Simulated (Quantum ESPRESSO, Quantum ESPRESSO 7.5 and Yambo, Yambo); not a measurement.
## Quasiparticle gap of CsI (Pm-3m) in Yambo

How does a plane-wave GW calculation on CsI (Pm-3m) run from the first input to the gap?

Calculated with Quantum ESPRESSO 7.5 and Yambo 5.3.0; PBE and many-body steps on it, plane waves.

### 1. Starting point

It takes space group Pm-3m (No. 221, cubic). Conventional cell: a = 4.567 Å, b = 4.567 Å, c = 4.567 Å, α = 90.00°, β = 90.00°, γ = 90.00°. Cs has 8 I at 3.95 Å nearest. Nearest to I lie 8 Cs at 3.95 Å. Farther neighbours and most contacts between anions are not listed.

As a file:

```cif
data_structure
_symmetry_space_group_name_H-M 'P 1'
_symmetry_Int_Tables_number 1
_cell_length_a 4.5667
_cell_length_b 4.5667
_cell_length_c 4.5667
_cell_angle_alpha 90.000
_cell_angle_beta 90.000
_cell_angle_gamma 90.000
_cell_volume 95.24
loop_
_atom_site_label
_atom_site_type_symbol
_atom_site_fract_x
_atom_site_fract_y
_atom_site_fract_z
_atom_site_occupancy
Cs1 Cs 0.00000 0.00000 0.00000 1
I2 I 0.50000 0.50000 0.50000 1
```

The cell and positions come from the Crystallography Open Database and are kept as given unless a step says otherwise.

### 2. Ground state

This step: Quantum ESPRESSO 7.5; DFT, PBE with spin-orbit coupling, plane waves, norm-conserving pseudopotentials.

The ground-state density comes first.

File pw.in:

```
&control
  calculation = 'scf'
  prefix = 'x'
  outdir = 'o'
  pseudo_dir = 'pseudo'
/
&system
  ibrav = 0
  nat = 2
  ntyp = 2
  ecutwfc = 76.0
  nbnd = 36
  force_symmorphic = .true.
  noncolin = .true.
  lspinorb = .true.
/
&electrons
  conv_thr = 1e-10
  electron_maxstep = 80
  mixing_beta = 0.5
/
ATOMIC_SPECIES
  Cs 132.91 Cs.upf
  I 126.9 I.upf
CELL_PARAMETERS angstrom
  4.5667000000 0.0000000000 0.0000000000
  0.0000000000 4.5667000000 0.0000000000
  0.0000000000 0.0000000000 4.5667000000
ATOMIC_POSITIONS crystal
  Cs 0.0000000000 0.0000000000 0.0000000000
  I 0.5000000000 0.5000000000 0.5000000000
K_POINTS automatic
  4 4 4 0 0 0
```

Run with:

```console
$ OMP_NUM_THREADS=1 mpirun -n 8 pw.x -nk 8 -in pw.in > pw.out
```

Output:

```text
Program PWSCF v.7.5 starts

     This program is part of the open-source Quantum ESPRESSO suite
     for quantum simulation of materials; please cite
         "P. Giannozzi et al., J. Phys.:Condens. Matter 21 395502 (2009);
         "P. Giannozzi et al., J. Phys.:Condens. Matter 29 465901 (2017);
         "P. Giannozzi et al., J. Chem. Phys. 152 154105 (2020);
     in publications or presentations arising from this work. More details at
     Message from routine setup:
     using ibrav=0 with symmetry is DISCOURAGED, use correct ibrav instead

     G-vector sticks info

     bravais-lattice index     =            0
     lattice parameter (alat)  =       8.6298  a.u.
     unit-cell volume          =     642.6937 (a.u.)^3
     number of atoms/cell      =            2
     number of atomic types    =            2
     number of electrons       =        26.00
     number of Kohn-Sham states=           36
     kinetic-energy cutoff     =      76.0000  Ry
     charge density cutoff     =     304.0000  Ry
     scf convergence threshold =      1.0E-10
     mixing beta               =       0.5000
     number of iterations used =            8  plain     mixing
     Exchange-correlation= PBE
                           (   1   4   3   4   0   0   0)
     Non magnetic calculation with spin-orbit

     celldm(1)=   8.629812  celldm(2)=   0.000000  celldm(3)=   0.000000
     celldm(4)=   0.000000  celldm(5)=   0.000000  celldm(6)=   0.000000

     crystal axes: (cart. coord. in units of alat)
               a(1) = (   1.000000   0.000000   0.000000 )
               a(2) = (   0.000000   1.000000   0.000000 )
               a(3) = (   0.000000   0.000000   1.000000 )

     reciprocal axes: (cart. coord. in units 2 pi/alat)
               b(1) = (  1.000000  0.000000  0.000000 )
               b(2) = (  0.000000  1.000000  0.000000 )
               b(3) = (  0.000000  0.000000  1.000000 )
     Pseudo is Norm-conserving + core correction, Zval =  9.0
     Generated using ONCVPSP code by D. R. Hamann
     Using radial grid of 2414 points, 14 beta functions with:
     Pseudo is Norm-conserving + core correction, Zval = 17.0
     Generated using ONCVPSP code by D. R. Hamann
     Using radial grid of 1210 points, 10 beta functions with:
     Cs                9.00   132.91000     Cs( 1.00)
     I                17.00   126.90000     I ( 1.00)

     48 Sym. Ops., with inversion, found

   Cartesian axes

     site n.     atom                  positions (alat units)
         1        Cs     tau(   1) = (   0.0000000   0.0000000   0.0000000  )
         2        I      tau(   2) = (   0.5000000   0.5000000   0.5000000  )

     number of k points=    10
                       cart. coord. in units 2pi/alat
        k(    1) = (   0.0000000   0.0000000   0.0000000), wk =   0.0156250
        k(    2) = (   0.0000000   0.0000000   0.2500000), wk =   0.0937500
        k(    3) = (   0.0000000   0.0000000  -0.5000000), wk =   0.0468750
        k(    4) = (   0.0000000   0.2500000   0.2500000), wk =   0.1875000
        k(    5) = (   0.0000000   0.2500000  -0.5000000), wk =   0.1875000
        k(    6) = (   0.0000000  -0.5000000  -0.5000000), wk =   0.0468750
        k(    7) = (   0.2500000   0.2500000   0.2500000), wk =   0.1250000
        k(    8) = (   0.2500000   0.2500000  -0.5000000), wk =   0.1875000
        k(    9) = (   0.2500000  -0.5000000  -0.5000000), wk =   0.0937500
        k(   10) = (  -0.5000000  -0.5000000  -0.5000000), wk =   0.0156250

     Dense  grid:    57555 G-vectors     FFT dimensions: (  48,  48,  48)

     Initial potential from superposition of free atoms

     starting charge      25.9617, renormalised to      26.0000
     Starting wfcs are   28 randomized atomic wfcs +    8 random wfcs

     per-process dynamical memory:    87.2 Mb

     Self-consistent Calculation

     iteration #  1     ecut=    76.00 Ry     beta= 0.50

     Threshold (ethr) on eigenvalues was too large:
     Diagonalizing with lowered threshold

     total energy              =    -295.44538419 Ry
     estimated scf accuracy    <       0.02547259 Ry

     iteration #  2     ecut=    76.00 Ry     beta= 0.50

     total energy              =    -295.44979796 Ry
     estimated scf accuracy    <       0.00176909 Ry

     iteration #  3     ecut=    76.00 Ry     beta= 0.50

     total energy              =    -295.45014828 Ry
     estimated scf accuracy    <       0.00031601 Ry

     iteration #  4     ecut=    76.00 Ry     beta= 0.50

     total energy              =    -295.45021040 Ry
     estimated scf accuracy    <       0.00001339 Ry

     iteration #  5     ecut=    76.00 Ry     beta= 0.50

     total energy              =    -295.45021822 Ry
     estimated scf accuracy    <       0.00000091 Ry

     iteration #  6     ecut=    76.00 Ry     beta= 0.50

     total energy              =    -295.45021880 Ry
     estimated scf accuracy    <       0.00000031 Ry

     iteration #  7     ecut=    76.00 Ry     beta= 0.50

     total energy              =    -295.45021889 Ry
     estimated scf accuracy    <       0.00000001 Ry

     iteration #  8     ecut=    76.00 Ry     beta= 0.50

     total energy              =    -295.45021890 Ry
     estimated scf accuracy    <          3.2E-10 Ry

     iteration #  9     ecut=    76.00 Ry     beta= 0.50

     total energy              =    -295.45021890 Ry
     estimated scf accuracy    <          1.7E-10 Ry

     iteration # 10     ecut=    76.00 Ry     beta= 0.50

     End of self-consistent calculation

          k = 0.0000 0.0000 0.0000 (  7123 PWs)   bands (ev):

   -39.7455 -39.7455 -39.7455 -39.7455 -38.0337 -38.0337 -38.0328 -38.0328
   -38.0328 -38.0328 -16.2023 -16.2023  -6.4935  -6.4935  -4.0636  -4.0636
    -2.4258  -2.4258  -2.4258  -2.4258   3.3320   3.3320   4.3906   4.3906
     4.3906   4.3906   8.0301   8.0301   8.3368   8.3368   8.3368   8.3368
    11.9054  11.9054  11.9054  11.9810

          k = 0.0000 0.0000 0.2500 (  7156 PWs)   bands (ev):

   -39.7455 -39.7455 -39.7455 -39.7455 -38.0337 -38.0337 -38.0328 -38.0328
   -38.0328 -38.0328 -16.1899 -16.1899  -6.5019  -6.5019  -4.0600  -4.0600
    -2.4752  -2.4752  -2.3897  -2.3897   2.9272   2.9272   3.8801   3.8801
     4.3017   4.3017   8.7018   8.7018   9.1448   9.1448   9.5908   9.5908
    11.7719  11.7720  11.8591  11.8598

          k = 0.0000 0.0000-0.5000 (  7224 PWs)   bands (ev):

   -39.7455 -39.7455 -39.7455 -39.7455 -38.0337 -38.0337 -38.0328 -38.0328
   -38.0327 -38.0327 -16.1774 -16.1774  -6.5138  -6.5138  -4.0532  -4.0532
    -2.5106  -2.5106  -2.3527  -2.3527   2.4397   2.4397   3.6845   3.6845
     4.2090   4.2090   9.3627   9.3627  10.6287  10.6287  10.8748  10.8748
    10.8792  10.8792  11.9899  11.9900

          k = 0.0000 0.2500 0.2500 (  7179 PWs)   bands (ev):

     [... further k-points ...]

     highest occupied, lowest unoccupied level (ev):     4.3906    8.0301

!    total energy              =    -295.45021890 Ry
     estimated scf accuracy    <          3.0E-12 Ry

     The total energy is the sum of the following terms:
     one-electron contribution =    -150.58464799 Ry
     hartree contribution      =      80.30356247 Ry
     xc contribution           =     -75.08562865 Ry
     ewald contribution        =    -150.08350474 Ry

     convergence has been achieved in  10 iterations

     XML data file, charge density, pseudopotentials, collected wavefunctions

=------------------------------------------------------------------------------=
   JOB DONE.
=------------------------------------------------------------------------------=
```

Elapsed: 20 s, on 8 MPI ranks of Intel Xeon 6975P-C (Granite Rapids), shared host; peak memory 1.1 GiB; 2.4 min of CPU time.

Numbers from this step:

```
total energy               : -4019.8050 eV
gap                        : 3.640 eV
k of the valence top       : 0, 0, 0
k of the conduction bottom : 0, 0, 0
least direct gap           : 3.640 eV
```

The gap is direct, at Γ.

### 3. Bands along the symmetry lines

Levels along a band path, at the cheap level, show where the edges lie and whether the meshes to come will hold them.

File pw.in:

```
&control
  calculation = 'bands'
  prefix = 'x'
  outdir = 'o'
  pseudo_dir = 'pseudo'
/
&system
  ibrav = 0
  nat = 2
  ntyp = 2
  ecutwfc = 76.0
  nbnd = 38
  force_symmorphic = .true.
  noncolin = .true.
  lspinorb = .true.
/
&electrons
  conv_thr = 1e-9
  electron_maxstep = 80
  diago_full_acc = .true.
  diago_thr_init = 5e-6
/
ATOMIC_SPECIES
  Cs 132.91 Cs.upf
  I 126.9 I.upf
CELL_PARAMETERS angstrom
  4.5667000000 0.0000000000 0.0000000000
  0.0000000000 4.5667000000 0.0000000000
  0.0000000000 0.0000000000 4.5667000000
ATOMIC_POSITIONS crystal
  Cs 0.0000000000 0.0000000000 0.0000000000
  I 0.5000000000 0.5000000000 0.5000000000
K_POINTS crystal
  50
  0.00000000 0.00000000 0.00000000 1
  0.00000000 0.06250000 0.00000000 1
  0.00000000 0.12500000 0.00000000 1
  0.00000000 0.18750000 0.00000000 1
  0.00000000 0.25000000 0.00000000 1
  0.00000000 0.31250000 0.00000000 1
  0.00000000 0.37500000 0.00000000 1
  0.00000000 0.43750000 0.00000000 1
  0.00000000 0.50000000 0.00000000 1
  0.06250000 0.50000000 0.00000000 1
  0.12500000 0.50000000 0.00000000 1
  0.18750000 0.50000000 0.00000000 1
  0.25000000 0.50000000 0.00000000 1
  0.31250000 0.50000000 0.00000000 1
  0.37500000 0.50000000 0.00000000 1
  0.43750000 0.50000000 0.00000000 1
  0.50000000 0.50000000 0.00000000 1
  0.43750000 0.43750000 0.00000000 1
  0.37500000 0.37500000 0.00000000 1
  0.31250000 0.31250000 0.00000000 1
  0.25000000 0.25000000 0.00000000 1
  0.18750000 0.18750000 0.00000000 1
  0.12500000 0.12500000 0.00000000 1
  0.06250000 0.06250000 0.00000000 1
  0.00000000 0.00000000 0.00000000 1
  0.06250000 0.06250000 0.06250000 1
  0.12500000 0.12500000 0.12500000 1
  0.18750000 0.18750000 0.18750000 1
  0.25000000 0.25000000 0.25000000 1
  0.31250000 0.31250000 0.31250000 1
  0.37500000 0.37500000 0.37500000 1
  0.43750000 0.43750000 0.43750000 1
  0.50000000 0.50000000 0.50000000 1
  0.43750000 0.50000000 0.43750000 1
  0.37500000 0.50000000 0.37500000 1
  0.31250000 0.50000000 0.31250000 1
  0.25000000 0.50000000 0.25000000 1
  0.18750000 0.50000000 0.18750000 1
  0.12500000 0.50000000 0.12500000 1
  0.06250000 0.50000000 0.06250000 1
  0.00000000 0.50000000 0.00000000 1
  0.50000000 0.50000000 0.50000000 1
  0.50000000 0.50000000 0.43750000 1
  0.50000000 0.50000000 0.37500000 1
  0.50000000 0.50000000 0.31250000 1
  0.50000000 0.50000000 0.25000000 1
  0.50000000 0.50000000 0.18750000 1
  0.50000000 0.50000000 0.12500000 1
  0.50000000 0.50000000 0.06250000 1
  0.50000000 0.50000000 0.00000000 1
```

Output:

```text
[banner, memory and clock lines left out]
Program PWSCF v.7.5 starts

     Atomic positions and unit cell read from directory:
     o/x.save/

     Message from routine setup:
     using ibrav=0 with symmetry is DISCOURAGED, use correct ibrav instead

     G-vector sticks info

     bravais-lattice index     =            0
     lattice parameter (alat)  =       8.6298  a.u.
     unit-cell volume          =     642.6937 (a.u.)^3
     number of atoms/cell      =            2
     number of atomic types    =            2
     number of electrons       =        26.00
     number of Kohn-Sham states=           38
     kinetic-energy cutoff     =      76.0000  Ry
     charge density cutoff     =     304.0000  Ry
     Exchange-correlation= PBE
                           (   1   4   3   4   0   0   0)
     Non magnetic calculation with spin-orbit

     celldm(1)=   8.629812  celldm(2)=   0.000000  celldm(3)=   0.000000
     celldm(4)=   0.000000  celldm(5)=   0.000000  celldm(6)=   0.000000

     crystal axes: (cart. coord. in units of alat)
               a(1) = (   1.000000   0.000000   0.000000 )
               a(2) = (   0.000000   1.000000   0.000000 )
               a(3) = (   0.000000   0.000000   1.000000 )

     reciprocal axes: (cart. coord. in units 2 pi/alat)
               b(1) = (  1.000000  0.000000  0.000000 )
               b(2) = (  0.000000  1.000000  0.000000 )
               b(3) = (  0.000000  0.000000  1.000000 )
     Pseudo is Norm-conserving + core correction, Zval =  9.0
     Generated using ONCVPSP code by D. R. Hamann
     Using radial grid of 2414 points, 14 beta functions with:
     Pseudo is Norm-conserving + core correction, Zval = 17.0
     Generated using ONCVPSP code by D. R. Hamann
     Using radial grid of 1210 points, 10 beta functions with:
     Cs                9.00   132.91000     Cs( 1.00)
     I                17.00   126.90000     I ( 1.00)

     48 Sym. Ops., with inversion, found

   Cartesian axes

     site n.     atom                  positions (alat units)
         1        Cs     tau(   1) = (   0.0000000   0.0000000   0.0000000  )
         2        I      tau(   2) = (   0.5000000   0.5000000   0.5000000  )

     number of k points=    50
                       cart. coord. in units 2pi/alat
        k(    1) = (   0.0000000   0.0000000   0.0000000), wk =   0.0200000
        k(    2) = (   0.0000000   0.0625000   0.0000000), wk =   0.0200000
        k(    3) = (   0.0000000   0.1250000   0.0000000), wk =   0.0200000
[...]
[... 38 further rows ...]
        k(   49) = (   0.5000000   0.5000000   0.0625000), wk =   0.0200000
        k(   50) = (   0.5000000   0.5000000   0.0000000), wk =   0.0200000

     Dense  grid:    57555 G-vectors     FFT dimensions: (  48,  48,  48)

     The potential is recalculated from file :
     o/x.save/charge-density

     Starting wfcs are   28 randomized atomic wfcs +   10 random wfcs

     Band Structure Calculation

     End of band structure calculation

          k = 0.0000 0.0000 0.0000 (  7123 PWs)   bands (ev):

   -39.7456 -39.7456 -39.7456 -39.7456 -38.0337 -38.0337 -38.0329 -38.0329
   -38.0329 -38.0329 -16.2023 -16.2023  -6.4935  -6.4935  -4.0636  -4.0636
    -2.4258  -2.4258  -2.4258  -2.4258   3.3320   3.3320   4.3906   4.3906
[...]
11.9055  11.9055  11.9055  11.9056  11.9859  11.9860

          k = 0.0000 0.0625 0.0000 (  7132 PWs)   bands (ev):

[...]
11.8858  11.8858  11.9082  11.9082  11.9840  11.9841

          k = 0.0000 0.1250 0.0000 (  7140 PWs)   bands (ev):

[...]
11.8390  11.8390  11.8902  11.8902  12.0155  12.0156

[...]
k = 0.5000 0.5000 0.0625 (  7204 PWs)   bands (ev):

[...]
10.2931  10.2931  13.6666  13.6693  13.7665  13.7676

          k = 0.5000 0.5000 0.0000 (  7184 PWs)   bands (ev):

[...]
-2.8421  -2.8421  -2.4625  -2.4625   2.8887   2.8887   3.4968   3.4968
     4.2732   4.2732   8.4002   8.4002   9.0790   9.0790  10.2505  10.2505
    10.2723  10.2724  13.6974  13.6980  13.7249  13.8069

     XML data file, pseudopotentials, collected wavefunctions
```

Wall time 22 s (8 MPI ranks); peak memory 1 GiB; 2.7 min of CPU time.

This step gave:

| Item | Value |
| --- | --- |
| gap | 3.639 eV |
| k of the valence top | 0, 0, 0 |
| k of the conduction bottom | 0, 0, 0 |
| least direct gap | 3.639 eV |

The gap is 3.639 eV, as in the run before at this level.

Electronic bands along the path, in eV, zero at the top of the highest filled band:

| point | band 23 | band 24 | band 25 | band 26 | band 27 | band 28 | band 29 | band 30 |
| --- | --- | --- | --- | --- | --- | --- | --- | --- |
| Γ | 0.00 | 0.00 | 0.00 | 0.00 | 3.64 | 3.64 | 3.95 | 3.95 |
| halfway | -0.51 | -0.51 | -0.09 | -0.09 | 4.31 | 4.31 | 4.75 | 4.75 |
| X | -0.71 | -0.71 | -0.18 | -0.18 | 4.97 | 4.97 | 6.24 | 6.24 |
| halfway | -0.83 | -0.83 | -0.22 | -0.22 | 4.71 | 4.71 | 5.28 | 5.28 |
| M | -0.89 | -0.89 | -0.12 | -0.12 | 4.01 | 4.01 | 4.69 | 4.69 |
| halfway | -0.72 | -0.72 | -0.21 | -0.21 | 4.78 | 4.78 | 4.99 | 4.99 |
| Γ | 0.00 | 0.00 | 0.00 | 0.00 | 3.64 | 3.64 | 3.95 | 3.95 |
| halfway | -0.72 | -0.72 | -0.65 | -0.65 | 5.68 | 5.68 | 5.78 | 5.78 |
| R | -1.31 | -1.31 | -1.31 | -1.31 | 6.63 | 6.63 | 7.08 | 7.08 |
| halfway | -0.98 | -0.98 | -0.57 | -0.57 | 5.26 | 5.26 | 5.59 | 5.59 |
| X | -0.71 | -0.71 | -0.18 | -0.18 | 4.97 | 4.97 | 6.24 | 6.24 |
| jump to R | -1.31 | -1.31 | -1.31 | -1.31 | 6.63 | 6.63 | 7.08 | 7.08 |
| halfway | -1.11 | -1.11 | -0.82 | -0.82 | 5.11 | 5.11 | 6.11 | 6.11 |
| M | -0.89 | -0.89 | -0.12 | -0.12 | 4.01 | 4.01 | 4.69 | 4.69 |

(Continued in part 2 of 3.)

[Paths, hosts, dates, memory and timing lines, banners, echoed tables and standing remarks are left out of the program output.]

[Logs are printed without paths, hosts, clocks, repeated set-up lines and the standing remarks that a program may print on its own settings, such as how far it seeks lower states.]

[Runs of the session that timed out or met a known fault of the program may be left out.]

[Hosts, paths, dates, database ids (printed as entryN), source tags and the programs' standing remarks are cut or masked in the printed files.]
